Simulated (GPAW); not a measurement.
Entries from a set of simulations; values are calculated unless marked as measured.

```json
{"subject": "Te on a Se site in Cu2Se: the Te K absorption edge", "lattice_ang": [[2.92, 5.84, 2.92], [5.84, -2.92, -2.92], [2.92, 2.92, -5.84]], "atoms": [["Te", 0.9454, 0.9968, 0.0005], ["Se", 0.5062, 0.1803, 0.1602], ["Se", 0.9876, 0.3404, 0.3333], ["Se", 0.5071, 0.4955, 0.5007], ["Se", 0.9982, 0.6777, 0.651], ["Se", 0.4983, 0.8228, 0.8239], ["Cu", 0.7678, 0.2623, 0.7293], ["Cu", 0.2711, 0.2994, 0.9223], ["Cu", 0.7657, 0.5953, 0.077], ["Cu", 0.1866, 0.8083, 0.2043], ["Cu", 0.7856, 0.9316, 0.4018], ["Cu", 0.2749, 0.0808, 0.7154], ["Cu", 0.1484, 0.4295, 0.5704], ["Cu", 0.6328, 0.5451, 0.7827], ["Cu", 0.143, 0.6485, 0.9416], ["Cu", 0.5507, 0.8546, 0.1389], ["Cu", 0.1567, 0.0717, 0.3561], ["Cu", 0.6205, 0.2006, 0.4567]], "method": "X-ray absorption from dipole matrix elements to empty bands, plane-wave PAW PBE (and 2 further levels or steps)", "program": "GPAW 26.7.0", "settings_of_one_run": "absorber element Te, edge K, core hole XCH, cutoff 400 eV, 2×3×3 k-mesh, smearing width 0.1 eV, charge keyword -1 e, hole distance 7.153 Å, k mesh spectrum 3×3×3, empty bands 141, broadening Gaussian full width 9.89 eV, core width tabulated 9.89 eV", "cost": "7 runs, 39 min in all on 4 MPI ranks of Arm Neoverse V1, shared host (the runs of this entry)", "notes": "The database entry behind the starting cell is an old determination (1945). The script folds with a Gaussian, whereas the core hole’s own line is a Lorentzian, so the onset is too steep and the first peak too high.", "results": {"absorber_and_edge": "Te K, atom 1 of the ground-state input (counted from 1)", "surroundings": "7 Cu at 2.56 to 2.67 Å (7-fold; the defect atom itself)", "highest_intensity_below_19_ev": "6.6 eV above the zero, height 1.18"}}
```

[Logs are printed without paths, hosts, clocks, repeated set-up lines and the standing remarks that a program may print on its own settings, such as how far it seeks lower states.]

[Hosts, paths, dates, database ids (printed as entryN), source tags and the programs' standing remarks are cut or masked in the printed files.]

[Lists of maxima count a maximum above −3 eV only where it reaches 4 % of the highest in the window and stands out from its surroundings by 2 % of it (1.5 % where it reaches 55 %); shoulders and weaker maxima are passed over, and of the rest the first, up to two pre-edge ones and the few strongest are named.]
